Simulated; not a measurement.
## V_Ga (+1) in a 54-atom cell of GaN (F-43m)

Aim: the structure, spin and electronic states of V_Ga in GaN (F-43m) with charge +1. The model is a cell of 54 host atoms with 1 Ga taken out.

Program: an electronic-structure code. Level of theory: plane-wave PAW DFT, r2SCAN and HSE06; relaxation and single points of a defect supercell at fixed charge in a uniform background. Results are calculated unless marked as measured.

## Step 1: The starting structure

The cell holds 53 atoms: 26 Ga and 27 N. Cell: a = 9.542 Å, b = 9.542 Å, c = 9.542 Å, α = 60.0°, β = 60.0°, γ = 60.0°. It derives from GaN (space group F-43m). Nearest the centre at fractional (0.333, 0.667, 0.667): N34 at 1.95 Å, N30 at 1.95 Å, N18 at 1.95 Å, N35 at 1.95 Å, Ga17 at 3.18 Å, Ga5 at 3.18 Å, Ga13 at 3.18 Å, Ga23 at 3.18 Å. The cell carries charge +1.

As a file:

```xyz
53
Lattice="0.0000 6.7473 6.7473 6.7473 0.0000 6.7473 6.7473 6.7473 0.0000" Properties=species:S:1:pos:R:3 pbc="T T T"
Ga    0.0000    0.0000    0.0000
N     1.1245    1.1245    1.1245
Ga    2.2491    2.2491    0.0000
N     3.3736    3.3736    1.1245
Ga    4.4982    4.4982    0.0000
N     5.6227    5.6227    1.1245
Ga    2.2491    0.0000    2.2491
N     3.3736    1.1245    3.3736
Ga    4.4981    2.2491    2.2491
N     5.6228    3.3736    3.3736
Ga    6.7473    4.4982    2.2491
N     7.8719    5.6227    3.3736
Ga    4.4982    0.0000    4.4982
N     5.6227    1.1245    5.6227
Ga    6.7473    2.2491    4.4982
N     7.8719    3.3736    5.6227
Ga    8.9964    4.4982    4.4982
N    10.1209    5.6227    5.6227
Ga    0.0000    2.2491    2.2491
N     1.1245    3.3736    3.3736
Ga    2.2491    4.4981    2.2491
N     3.3736    5.6228    3.3736
Ga    4.4982    6.7473    2.2491
N     5.6227    7.8719    3.3736
Ga    2.2491    2.2491    4.4981
N     3.3736    3.3736    5.6228
Ga    4.4981    4.4981    4.4981
N     5.6228    5.6228    5.6228
Ga    6.7473    6.7473    4.4981
N     7.8719    7.8719    5.6228
Ga    4.4982    2.2491    6.7473
N     5.6227    3.3736    7.8719
Ga    6.7473    4.4981    6.7473
N     7.8719    5.6228    7.8719
N    10.1209    7.8719    7.8719
Ga    0.0000    4.4982    4.4982
N     1.1245    5.6227    5.6227
Ga    2.2491    6.7473    4.4982
N     3.3736    7.8719    5.6227
Ga    4.4982    8.9964    4.4982
N     5.6227   10.1209    5.6227
Ga    2.2491    4.4982    6.7473
N     3.3736    5.6227    7.8719
Ga    4.4981    6.7473    6.7473
N     5.6228    7.8719    7.8719
Ga    6.7473    8.9964    6.7473
N     7.8719   10.1209    7.8719
Ga    4.4982    4.4982    8.9964
N     5.6227    5.6227   10.1209
Ga    6.7473    6.7473    8.9964
N     7.8719    7.8719   10.1209
Ga    8.9964    8.9964    8.9964
N    10.1209   10.1209   10.1209
```

The host's dielectric constants go in as inputs: 6.00 for the electrons alone, 10.56 with the ions, computed on the host (DFPT, PBEsol).

The cell's shortest repeat is 9.5 Å.

Spin is on, and the cell's moment is fixed at 4 μB.

## Step 2: Relaxation, r2SCAN

Random displacements of about 0.05 Å break the site symmetry at the start, so that the relaxation can reach a distorted minimum if there is one. Forces are taken on a 2×2×2 shifted mesh. The cell holds 1 electron fewer than the neutral one, with a uniform background that keeps it neutral on the whole. The moment is locked at 4 μB to get this spin state; other moments, where tried, are runs of their own.

qp1_M4.relax/input.yaml

```yaml
crystal:
  lattice:
    - [0.0, 2.24909695, 2.24909695]
    - [2.24909695, 0.0, 2.24909695]
    - [2.24909695, 2.24909695, 0.0]
  atoms:
    - { symbol: Ga, position: [0.0, 0.0, 0.0] }
    - { symbol: "N", position: [0.25, 0.25, 0.25] }
  supercell: [3, 3, 3]
  defects: [{ vacancy: 34 }]
total_charge: 1
basis:
  ecutwfc: 500
  xc_grid: 2
hamiltonian:
  xc: r2scan
  pseudopotentials: { kind: paw, paw: { folder: soft_1 } }
kpoints:
  mp_grid: { grid: [2, 2, 2], shift: [0.5, 0.5, 0.5] }
magnetization:
  spin_polarized: true
  initial_magnetization: 4
  spin_locking: { lock_magnetization: hard }
scf:
  occupations: { method: fixed }
  max_iter: 60
output:
  forces: true
  charged_corrections:
    epsilon: 6.0
    static_epsilon: 10.56
    defect_position: [0.333333, 0.666667, 0.666667]
relax:
  f_tol: 0.02
  max_steps: 60
  random_displacement: { amplitude: 0.05, seed: 1291 }
checkpoint:
  write: "../qp1_M4.relax.run"
  compress: false
  write_wavefunctions: true
  write_every: 100000
```

Started as:

```console
$ dft run input.yaml --threads 32 --pin off --max-ram 84787MiB --backend cuda --events-out ev --progress --plain --runs-dir out --max-vram 78GiB
```

Numbers of over 12 decimals in the logs are rounded to 6 here.

What it wrote:

```text
[... repeated set-up lines and file paths are left out, and long positions are rounded to six places ...]
Warning: This run holds its total moment fixed (magnetization.spin_locking.lock_magnetization: hard) and mixes its density by anderson or broyden (scf.mixing.algorithm, typed or taken by auto). [...]
Engine: dft, aarch64-unknown-linux-gnu
Pseudopotentials: kind: paw
Pseudopotential: Ga, paw, valence charge 13, recommended cutoff 500 eV (meta_gga), soft_1/Ga.paw
Pseudopotential: N, paw, valence charge 5, recommended cutoff 500 eV (meta_gga), soft_1/N.paw
Functional definition: r2SCAN
  parameter k0 = 0.174
  parameter k1 = 0.065
  parameter a1 = 4.9479
  exchange = r2scan_x(k0 = k0, k1 = k1, a1 = a1)
  correlation = r2scan_c
[...]
Crystal: 53 atoms, lattice volume = 614.353 Å³
Basis set: ecut = 500 eV, 15593 PW (Γ), exchange–correlation on 144×144×144 points (8 copies of the dense FFT grid, shifted against one another)
Bands: 291, of which v1, the nominal top of the filled ones, is band 236 counted from 1 (235 counted from 0)
Symmetry: 1 space group operations
k-points: 4 of 8 (time reversal used)
Non-local potential: Ga, projectors of the file, l = 0: 2, l = 1: 2, l = 2: 3, l = 3: 1
Non-local potential: N, projectors of the file, l = 0: 2, l = 1: 2, l = 2: 1
PAW form: soft (Blöchl's): semilocal exchange-correlation on the pseudo side does not see the compensation charge
PAW frozen core: Ga, regenerated for the run's functional (the file was generated under x = pbe(κ = 0.804, μ = 0.219515), c = pbe(β = 0.066725))
PAW frozen core: N, regenerated for the run's functional (the file was generated under x = pbe(κ = 0.804, μ = 0.219515), c = pbe(β = 0.066725))
PAW one-centre angular grid: Ga, 590 points (default); XC on 160 Gauss nodes
PAW one-centre angular grid: N, 302 points (default); XC on 160 Gauss nodes
Initial density: superposition of atomic densities (chi_scale 0.1, normalization cell, long waves kept (reshape's long-wave potential 0.21 eV rms))
Starting moments: Σ|m| = 4 μB on 53 of 53 sites
Initial wavefunctions: pseudopotential atomic-orbital guess
[...]
Functional: x = r2scan, c = r2scan; τ floored in thin density (d = 2e-4 eV/Å³)
SCF iter   1: F=—  HF=-108984.437318 eV  |Δ(HF+E_count)|=         —  Δρ=6.94e-2 (↑5.63e-2 ↓6.94e-2)  dr2=7.12e1  dr2_τ=1.87e0  dr2_m=2.08e0  M=4.000 μB ∫|m|=4.218 μB  Hψ=6162
preconditioner: auto → Resta (q_TF=auto, 2.611 Å⁻¹)  ε∞=4.4  [insulator: Δε(μ)=0.027 eV  Ē_g=17.694 eV  n_scr=168 (ndim 8)  ℏωp=32.5 eV  f_vac=0.000  ε∞_Penn≈4.4]
spin=Collinear: Resta preconditioning applied to the charge; magnetization (m = ρ↑ − ρ↓) channel mixes plain (no charge-response kernel on spin).
SCF iter   2: F=—  HF=-108974.033843 eV  |Δ(HF+E_count)|=    1.04e1  Δρ=3.95e-2 (↑3.95e-2 ↓3.85e-2)  dr2=2.74e1  dr2_τ=1.01e-1  dr2_m=6.22e-2  M=4.000 μB ∫|m|=4.614 μB  Hψ=4463  κ⁻¹=1.0e0(r=1)
[...]
SCF iter  14: F=-108971.402094 eV  HF=-108971.402083 eV  |Δ(HF+E_count)|=   2.43e-5  Δρ=2.30e-5 (↑2.17e-5 ↓2.30e-5)  dr2=5.23e-6  dr2_τ=6.15e-8  dr2_m=5.72e-8  M=4.000 μB ∫|m|=4.543 μB  Hψ=6138
SCF 1 converged in 14 iterations: F = -108971.402094 eV  dr2 = 5.23e-6
  greatest PAW one-centre occupation: 0.994 electrons in one spin orbital (limit 2), on the Ga atom at site 12 (counted from 0), in its partial waves of l = 2
relax step   1: F+E_penalty+E_count = -108971.40209390 eV  Δ(F+E_penalty+E_count) = +0.000e0 eV  max|allowed force component| = 1.813e0 eV/Å  Δτ_max = 0.0000 Å  (14 SCF iters, dr2 threshold 1.00e-5 eV, accepted)
[...]
Starting moments: Σ|m| = 4 μB on 53 of 53 sites; this step starts from the density that it was given
[...]
iter 1 solved again at ethr=2.23e-4 eV; its pass at ethr=3.10e-3 eV (dr2=1.05e0 eV) is discarded
SCF iter   1: F=—  HF=-108971.612714 eV  |Δ(HF+E_count)|=         —  Δρ=1.69e-2 (↑9.41e-3 ↓1.69e-2)  dr2=1.06e0  dr2_τ=6.99e-1  dr2_m=5.87e-1  M=4.000 μB ∫|m|=4.621 μB  Hψ=8932
[...]
SCF 2 converged in 8 iterations: F = -108973.187315 eV  dr2 = 8.31e-5
[...]
SCF 3 converged in 9 iterations: F = -108973.563061 eV  dr2 = 1.44e-5
[...]
SCF 4 converged in 16 iterations: F = -108973.613734 eV  dr2 = 1.11e-6
[...]
SCF 5 converged in 11 iterations: F = -108973.618340 eV  dr2 = 7.85e-8
[...]
SCF 6 converged in 9 iterations: F = -108973.618181 eV  dr2 = 7.89e-8
[...]
SCF 7 converged in 9 iterations: F = -108973.619595 eV  dr2 = 2.50e-8
[...]
SCF 8 converged in 8 iterations: F = -108973.619943 eV  dr2 = 5.76e-8
[...]
SCF iter   2: F=-108973.619943 eV  HF=-108973.619943 eV  |Δ(HF+E_count)|=   3.28e-8  Δρ=1.22e-6 (↑1.21e-6 ↓1.22e-6)  dr2=3.15e-8  dr2_τ=2.39e-10  dr2_m=5.44e-11  M=4.000 μB ∫|m|=4.521 μB  Hψ=4459
SCF 9 converged in 2 iterations: F = -108973.619943 eV  dr2 = 3.15e-8
[...]
NSCF: frozen V_eff on 4 k-points
the band table was solved once a step of the walk had ended and its energy, with any forces and stress, was formed, with the checks that follow a solve (7743 applications of the Hamiltonian). They found nothing against the state; [...]
SCF converged after 2 iterations
Stability not checked: this state was not tested for a lower state beside it, because the mixer in use, unlike msr1, does not test its closes by its own steps (another_mixer; see scf.mixing.algorithm and scf.lower_state_search)
Magnetization: 4.0000 μB (238.0000 up, 234.0000 down)
Absolute magnetization: 4.5257 μB (∫|ρ↑−ρ↓|, with the PAW one-centre terms)
Spin contamination: 0.0355 ħ² per cell (⟨S²⟩ above its minimum at these occupations)
Per-site moments (μB) at R_I (Å): [(0.00058496, 0.802129), (0.012426, 0.802129), (0.000570271, 0.802443), [... 6 left out ...]
Free energy (F): -108973.619943 eV
Harris-Foulkes:  -108973.619943 eV  (|F-HF|=3.82e-8)
Internal energy: -108973.619943 eV  (E = F + TS)
E sigma→0 (E₀):  -108973.619943 eV
Fermi energy:    8.851917 (↑ 8.844860, ↓ 8.851917) eV
--- Per-component energies (eV) ---
  E_band       = -589.428577
  E_kinetic    = 6360.908336
  E_local      = -39018.659630  (includes V_loc(G=0)·N_el)
  E_nonlocal   = -1340.979507
  E_hartree    = 24342.321638
  E_xc         = -3057.638566
  E_vxc        = -3704.236906  (∫ρ·V_xc dr)
  E_paw        = -55804.509379  (= ΣΔE_a)
  E_vpaw       = -11773.572092  (= ΣTr[D̂ρ^β])
  E_aug_tail   = 0.000450  (compensation charges beyond the density's cutoff)
  E_vtau       = 202.467132  (kinetic-family band-sum trace: ∫τ·v_τ [+ j·A + Jᵃ·Aᵃ] dr)
  E_ewald      = -40437.285336
  E_core_change = -17.777948  (= ΣΔE_core)
  E_smearing   = -0.000000  (= −TS)
  E_closure    = -0.000000  (closes the sum)
  E_deformation_potential = 17.595428  (in the stress; not in F)
  Σ components = -108973.619943   (vs F -108973.619943, Δ=0.00e0)
--- Forces (eV/Å), atoms counted from 1 ---
  atom   1  Ga    -0.00021481    -0.00184233     0.00105603
  atom   2  N      0.00107714    -0.00112296     0.00089048
  [... 2 atoms left out ...]
  atom   5  Ga     0.00171133    -0.00248383     0.00291901
  [... 1 atom left out ...]
  [... 47 more lines of this table ...]
  max |Σ_I F_I| component: 1.90e-3 eV/Å
--- Charged-cell corrections in eV (Makov–Payne, q = +1.000 e, ε = 10.560) ---
  F (periodic)     = -108973.619943  (uncorrected; the corrections below are reported, never added to it)
  E_corr1          = +0.231646  (monopole, q²α_M/2εL)
  F Makov-Payne    = -108973.388297  (F + E_corr1; no measured alignment; for a localised charge, not one spread in a band: unchecked)
  no potential alignment in this run, which stands beside a crystal: run the host's input off dft write-host-input, and read the two finished runs by dft place-levels (neither reads a slab, a wire or a sheet, whose cell leaves a vacuum)
--- Band table (eV; the first three rows and the last of 8) ---
  k-point 0 ↑: bands = ["-7.7817", "-7.3335", "-7.1881", "-7.1875", "-7.1197", "-7.0017", "-7.0003", "-6.9936", "-6.9385", "-6.9339", [... rest cut ...]
  k-point 1 ↑: bands = ["-7.6025", "-7.4475", "-7.3165", "-7.2373", "-7.1589", "-7.0858", "-6.9775", "-6.9500", "-6.9059", "-6.8654", [... rest cut ...]
--- Relaxed structure (8 steps of the walk, 7 accepted, 0 SCFs on fresh bases) ---
  F+E_penalty+E_count = -108973.61994324 eV   max|allowed force component| = 7.213e-3 eV/Å
  atoms:
    - { symbol: Ga, position: [0.000101, 0.000300, 0.000200] }
    - { symbol: N, position: [0.083845, 0.082967, 0.083374] }
    [... 2 atoms left out ...]
    - { symbol: Ga, position: [0.000497, 0.004504, 0.664245] }
    [... 1 atom left out ...]
  [... 47 more lines of this table ...]
```

Wall time 17 s (1 × NVIDIA GB200 with 32 threads of Arm Neoverse V2, shared host); peak memory 3.4 GiB.

Relaxation path:

| step | energy less that of the first step (eV) | largest force component (eV/Å) |
| --- | --- | --- |
| 1 | 0.0000 | 1.8131 |
| 2 | -1.7852 | 0.7852 |
| 3 | -2.1610 | 0.2672 |
| 4 | -2.2116 | 0.0686 |
| 5 | -2.2162 | 0.0586 |
| 6 | -2.2161 | 0.0651 |
| 7 | -2.2175 | 0.0220 |
| 8 | -2.2178 | 0.0072 |

Relaxation step 6 was tried and not accepted.

The atoms that moved most (Å, from the sites as typed, ahead of the random displacement, the mean shift of all atoms taken out):

```
atom      dx      dy      dz  length
 N35   0.137   0.136   0.137   0.237
 N30  -0.136   0.136  -0.136   0.235
 N34  -0.134  -0.135   0.135   0.233
 N18   0.135  -0.135  -0.134   0.233
Ga23   0.016  -0.035   0.016   0.041
Ga31   0.016   0.016  -0.032   0.039
Ga52  -0.032   0.016   0.016   0.039
Ga29  -0.015  -0.032  -0.015   0.039
```

The largest force component ends at 0.0072 eV/Å, within the tolerance of 0.02 eV/Å. The energy fell by 2.22 eV, counted from the randomly displaced start.

Neighbours of the ideal centre at the end:

| atom | distance (Å) |
| --- | --- |
| N18 | 2.178 |
| N34 | 2.181 |
| N30 | 2.184 |
| N35 | 2.187 |
| Ga17 | 3.198 |
| Ga13 | 3.200 |
| Ga33 | 3.200 |
| Ga5 | 3.200 |
| Ga29 | 3.201 |
| Ga21 | 3.202 |
| Ga25 | 3.202 |
| Ga50 | 3.203 |
| Ga46 | 3.204 |
| Ga23 | 3.205 |
| Ga31 | 3.205 |
| Ga52 | 3.206 |

## Step 3: Single point

This run also reports how far each state near the gap is spread, and the spin density at the nuclei.

qp1_M4.semi/input.yaml

```yaml
crystal:
  checkpoint: "../qp1_M4.relax.run"
  host: checkpoint
total_charge: 1
basis:
  ecutwfc: 500
  xc_grid: 2
hamiltonian:
  xc: r2scan
  pseudopotentials: { kind: paw, paw: { folder: soft_1 } }
kpoints:
  mp_grid: { grid: [2, 2, 2], shift: [0.5, 0.5, 0.5] }
magnetization:
  spin_polarized: true
  initial_magnetization: 4
  spin_locking: { lock_magnetization: hard }
scf:
  occupations: { method: fermi_dirac, width: 0.01 }
  max_iter: 60
output:
  forces: true
  charged_corrections:
    epsilon: 6.0
    static_epsilon: 10.56
    defect_position: [0.333333, 0.666667, 0.666667]
  eigenvalues: true
  eigenstates: { localisation: true }
  efg: {}
checkpoint:
  read: "../qp1_M4.relax.run"
  write: "../qp1_M4.semi.run"
  compress: false
  write_wavefunctions: false
  write_every: 100000
```

What it wrote:

```text
[...]
crystal.checkpoint: the structure is that of <dir>, a `relax` run, at its step 8: its result, under r2scan at a charge of 1 e; 53 atoms read, 0 with a starting moment; crystal.structure_sha256 for this input is
[...]
device memory: the entry about to start is reckoned to put 18.3 GiB on a device that reports 152.1 GiB free (of which the cap on the GPU budget leaves the run 78.0 GiB)
GPU FFT provider: cuFFT
GPU libraries: cuBLAS 13.8.1, cuFFT 12.4.0, cuSOLVER 12.3.2
GPU matrix products: emulated (plane waves: as basis.precision tells), large ones in fixed point in workspaces of 1.00 GiB
Crystal: 53 atoms, lattice volume = 614.353 Å³
Basis set: ecut = 500 eV, 15593 PW (Γ), exchange–correlation on 144×144×144 points (8 copies of the dense FFT grid, shifted against one another)
Bands: 291, of which v1, the nominal top of the filled ones, is band 236 counted from 1 (235 counted from 0)
Symmetry: 1 space group operations
[...]
k-points: 4 of 8 (time reversal used)
[...]
Stability of the state it starts from, as read at its close in the collinear treatment: not read, because the mixer in use, unlike msr1, does not test its closes by its own steps (another_mixer); its run was given moments
[...]
GPU buffer pool allocated for 373248 grid points (all kernels)
GPU transforms: local potential and band sums: pruned to the plane-wave sphere, on 72×72×72
[...]
SCF iter   1: F=—  HF=-108973.619502 eV  |Δ(HF+E_count)|=         —  Δρ=3.81e-4 (↑1.23e-6 ↓3.81e-4)  dr2=3.48e-4  dr2_τ=5.33e-6  dr2_m=2.05e-4  M=4.000 μB ∫|m|=4.512 μB  Hψ=6472
[...]
spin=Collinear: Kerker preconditioning applied to the charge; magnetization (m = ρ↑ − ρ↓) channel mixes plain (no charge-response kernel on spin).
SCF iter   2: F=—  HF=-108973.619737 eV  |Δ(HF+E_count)|=   2.35e-4  Δρ=2.66e-4 (↑1.29e-4 ↓2.66e-4)  dr2=3.86e-4  dr2_τ=1.38e-6  dr2_m=2.69e-5  M=4.000 μB ∫|m|=4.511 μB  Hψ=4217  κ⁻¹=1.0e0(r=1)
[...]
SCF iter  10: F=-108973.621763 eV  HF=-108973.621763 eV  |Δ(HF+E_count)|=   2.92e-7  Δρ=1.90e-6 (↑1.90e-6 ↓1.19e-6)  dr2=6.13e-8  dr2_τ=5.05e-10  dr2_m=3.63e-9  M=4.000 μB ∫|m|=4.510 μB  Hψ=7550
SCF 1 converged in 10 iterations: F = -108973.621763 eV  dr2 = 6.13e-8
[...]
this state was not tested for a lower state beside it, because the mixer in use, unlike msr1, does not test its closes by its own steps (another_mixer; see scf.mixing.algorithm and scf.lower_state_search)
SCF converged after 10 iterations
Magnetization: 4.0000 μB (238.0000 up, 234.0000 down)
Absolute magnetization: 4.5144 μB (∫|ρ↑−ρ↓|, with the PAW one-centre terms)
[...]
Per-site moments (μB) at R_I (Å): [(0.000595712, 0.802129), (0.012351, 0.802129), (0.000578023, 0.802443), [... 6 left out ...]
Free energy (F): -108973.621763 eV
[...]
Internal energy: -108973.618406 eV  (E = F + TS)
E sigma→0 (E₀):  -108973.620084 eV
Entropy (-TS):   -0.003357 eV (-0.063 meV/atom)
Fermi energy:    8.865204 (↑ 10.383923, ↓ 8.862780) eV
[...]
--- Forces (eV/Å), atoms counted from 1 ---
  atom   1  Ga    -0.00947280     0.01645641    -0.00877123
  atom   2  N      0.01112257    -0.01893911     0.01030104
  [... 2 atoms left out ...]
  atom   5  Ga    -0.00062774     0.00284545     0.00586997
  [... 1 atom left out ...]
  [... 47 more lines of this table ...]
  max |Σ_I F_I| component: 2.18e-3 eV/Å
--- PAW observables at the nuclei: V_zz in 10²¹ V/m², potentials from the cell's mean, atoms counted from 1 ---
  [...]
--- Charged-cell corrections in eV (Makov–Payne, q = +1.000 e, ε = 6.000 of the electrons, 10.560 with the ions) ---
[...]
E_corr1          = +0.407697  (monopole, q²α_M/2εL)
  F Makov-Payne    = n/a  (the rows are of the electrons' constant alone; dft place-levels tells what screens the charge)
[...]
--- Band table (eV; the first three rows and the last of 8) ---
[...]
```

Run time: 6 s. Hardware: 1 × NVIDIA GB200 with 32 threads; peak memory 2.8 GiB; 79 s of CPU time.

Reading the cycles: dr2 is the Hartree energy of the density residual (eV), the measure of convergence; HF is the Harris–Foulkes estimate of the energy, which meets the free energy F at convergence.

States next to the filling edge at the first k-point, on the run's own zero (eigenstates.tsv). The participation number counts the atoms that a state is spread over, of 53; bands count from 0.

```csv
spin,band,energy (eV),occupation,participation,largest share on,share
down,229,8.316,1.00,26.0,N20,0.07
down,230,8.457,1.00,32.0,N53,0.06
down,231,8.467,1.00,32.1,N24,0.06
down,232,8.807,1.00,7.2,N18,0.19
down,233,8.857,0.63,31.7,N37,0.05
down,234,8.868,0.37,31.5,N37,0.05
down,235,10.253,0.00,2.9,N35,0.57
down,236,10.536,0.00,3.7,N18,0.37
down,237,10.537,0.00,3.7,N30,0.48
down,238,12.036,0.00,51.7,N10,0.03
down,239,13.709,0.00,50.5,Ga36,0.03
up,232,8.162,1.00,30.8,N49,0.05
up,233,8.188,1.00,33.5,N37,0.07
up,234,8.389,1.00,35.0,N20,0.04
up,235,8.391,1.00,34.9,N49,0.04
up,236,8.837,1.00,33.1,N2,0.05
up,237,8.837,1.00,33.0,N43,0.05
up,238,11.924,0.00,52.0,N10,0.02
up,239,13.631,0.00,51.0,Ga36,0.03
up,240,13.785,0.00,49.2,Ga9,0.03
up,241,13.820,0.00,48.3,Ga15,0.03
up,242,13.821,0.00,48.3,Ga27,0.03
```

The largest moments in the atoms' spheres: N35 0.62, N30 0.61, N18 0.61, N34 0.61, N53 0.08, N32 0.08 μB.

Contact couplings A = (2/3) μ0 ge μB gN μN ρs / (2S h), for each element's most abundant magnetic isotope:

```
atom  isotope  distance from the centre (Å)  contact spin density (e/Å³)  A (MHz)
Ga52     69Ga                          3.21                       -0.774    -30.8
Ga31     69Ga                          3.20                       -0.773    -30.8
Ga23     69Ga                          3.20                       -0.765    -30.5
Ga17     69Ga                          3.20                       -0.762    -30.4
Ga33     69Ga                          3.20                       -0.761    -30.3
Ga29     69Ga                          3.20                       -0.754    -30.1
Ga13     69Ga                          3.20                       -0.746    -29.7
Ga50     69Ga                          3.20                       -0.746    -29.7
 Ga5     69Ga                          3.20                       -0.741    -29.5
Ga46     69Ga                          3.20                       -0.741    -29.5
```

(Continued in part 2 of 2.)

[Logs are printed without paths, hosts, clocks, repeated set-up lines and the standing remarks that a program may print on its own settings, such as how far it seeks lower states.]

[Hosts, paths, dates, database ids (printed as entryN), source tags and the programs' standing remarks are cut or masked in the printed files.]

[A defect's name tells the site on which it was built; relaxed atoms can leave that site.]

[For some hosts the program warned that the k-mesh of the response run may be too coarse for force constants and the static dielectric constant; such warnings are not shown here.]
